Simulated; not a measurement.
## Collinear magnetic orders of hypothetical GdSn2Ir2: cost of one run

PBE; plane-wave spin-polarised DFT, collinear, default PAW files, self-consistent single point. The cell holds 10 atoms.

This order needs a doubled cell of 10 atoms.

Contents of input.yaml:

```yaml
crystal:
  lattice:
    - [-2.18652158, 2.18652158, 5.67307023]
    - [4.37304316, -4.37304316, 11.34614046]
    - [2.18652158, 2.18652158, -5.67307023]
  atoms:
    - { symbol: Gd, position: [0.0, 0.0, 0.0], spin: 7.0 }
    - { symbol: Gd, position: [0.0, 0.5, 0.0], spin: -7.0 }
    - { symbol: Sn, position: [0.62333195, 0.311665975, 0.0] }
    - { symbol: Sn, position: [0.62333195, 0.811665975, 0.0] }
    - { symbol: Sn, position: [0.37666805, 0.188334025, 0.0] }
    - { symbol: Sn, position: [0.37666805, 0.688334025, 0.0] }
    - { symbol: Ir, position: [0.75, 0.125, 0.5] }
    - { symbol: Ir, position: [0.75, 0.625, 0.5] }
    - { symbol: Ir, position: [0.25, 0.375, 0.5] }
    - { symbol: Ir, position: [0.25, 0.875, 0.5] }
magnetization:
  spin_polarized: true
kpoints:
  mp_grid: { grid: [12, 6, 12] }
hamiltonian:
  xc: pbe
scf:
  occupations: { method: fermi_dirac, width: 0.05 }
  lower_state_search: "off"
checkpoint:
  write: ground.run
  compress: false
  write_wavefunctions: false
  write_every: 100000
```

Run with:

```
$ dft run input.yaml --threads 2 --pin off --max-ram 5120MiB --backend cpu --events-out ev --progress --plain --runs-dir out
```

The cutoff in use is 420 eV. For reference, a run of the same kind (5 atoms, 163 k-points, 53 bands, 2,131 plane waves and two spins; 23 SCF cycles) took 91 s and 1.3 GiB on the same hardware.

Q: Estimate wall time and peak memory on 2 threads of Arm Neoverse V2, shared host.

A cutoff of 420 eV is a sphere of radius 10.5 Å⁻¹, so a cell of 217 Å³ holds about V·G³/6π² = 4,240 plane waves. Symmetry cuts the 12×6×12 mesh from 864 to 242 points. The run has 242 k-points, 105 bands, 4,253 plane waves and two spins. Taking the work of a cycle as k-points × spins × bands × plane waves, that is 5.9 times the reference, or 8.9 min at the reference's 23 cycles. The run needed 20 SCF cycles, which makes it about 7.8 min. One copy of the wavefunctions takes 3.2 GiB at 16 bytes a coefficient, against 0.55 GiB in the reference; grids, projectors and work arrays come on top. Measured: about 3.7 min, with a peak of 4.1 GiB. The run was quicker than this simple count says.

[Logs and program files are shortened in this print: banners, set-up blocks, solver, clock and traceback lines can be left out without a mark of their own.]

[Logs are printed without paths, hosts, clocks, repeated set-up lines and the standing remarks that a program may print on its own settings, such as how far it seeks lower states.]

[Hosts, paths, dates, database ids (printed as entryN), source tags and the programs' standing remarks are cut or masked in the printed files.]

[Where a cell is said to come from a database of computed structures, the database is the Materials Project.]
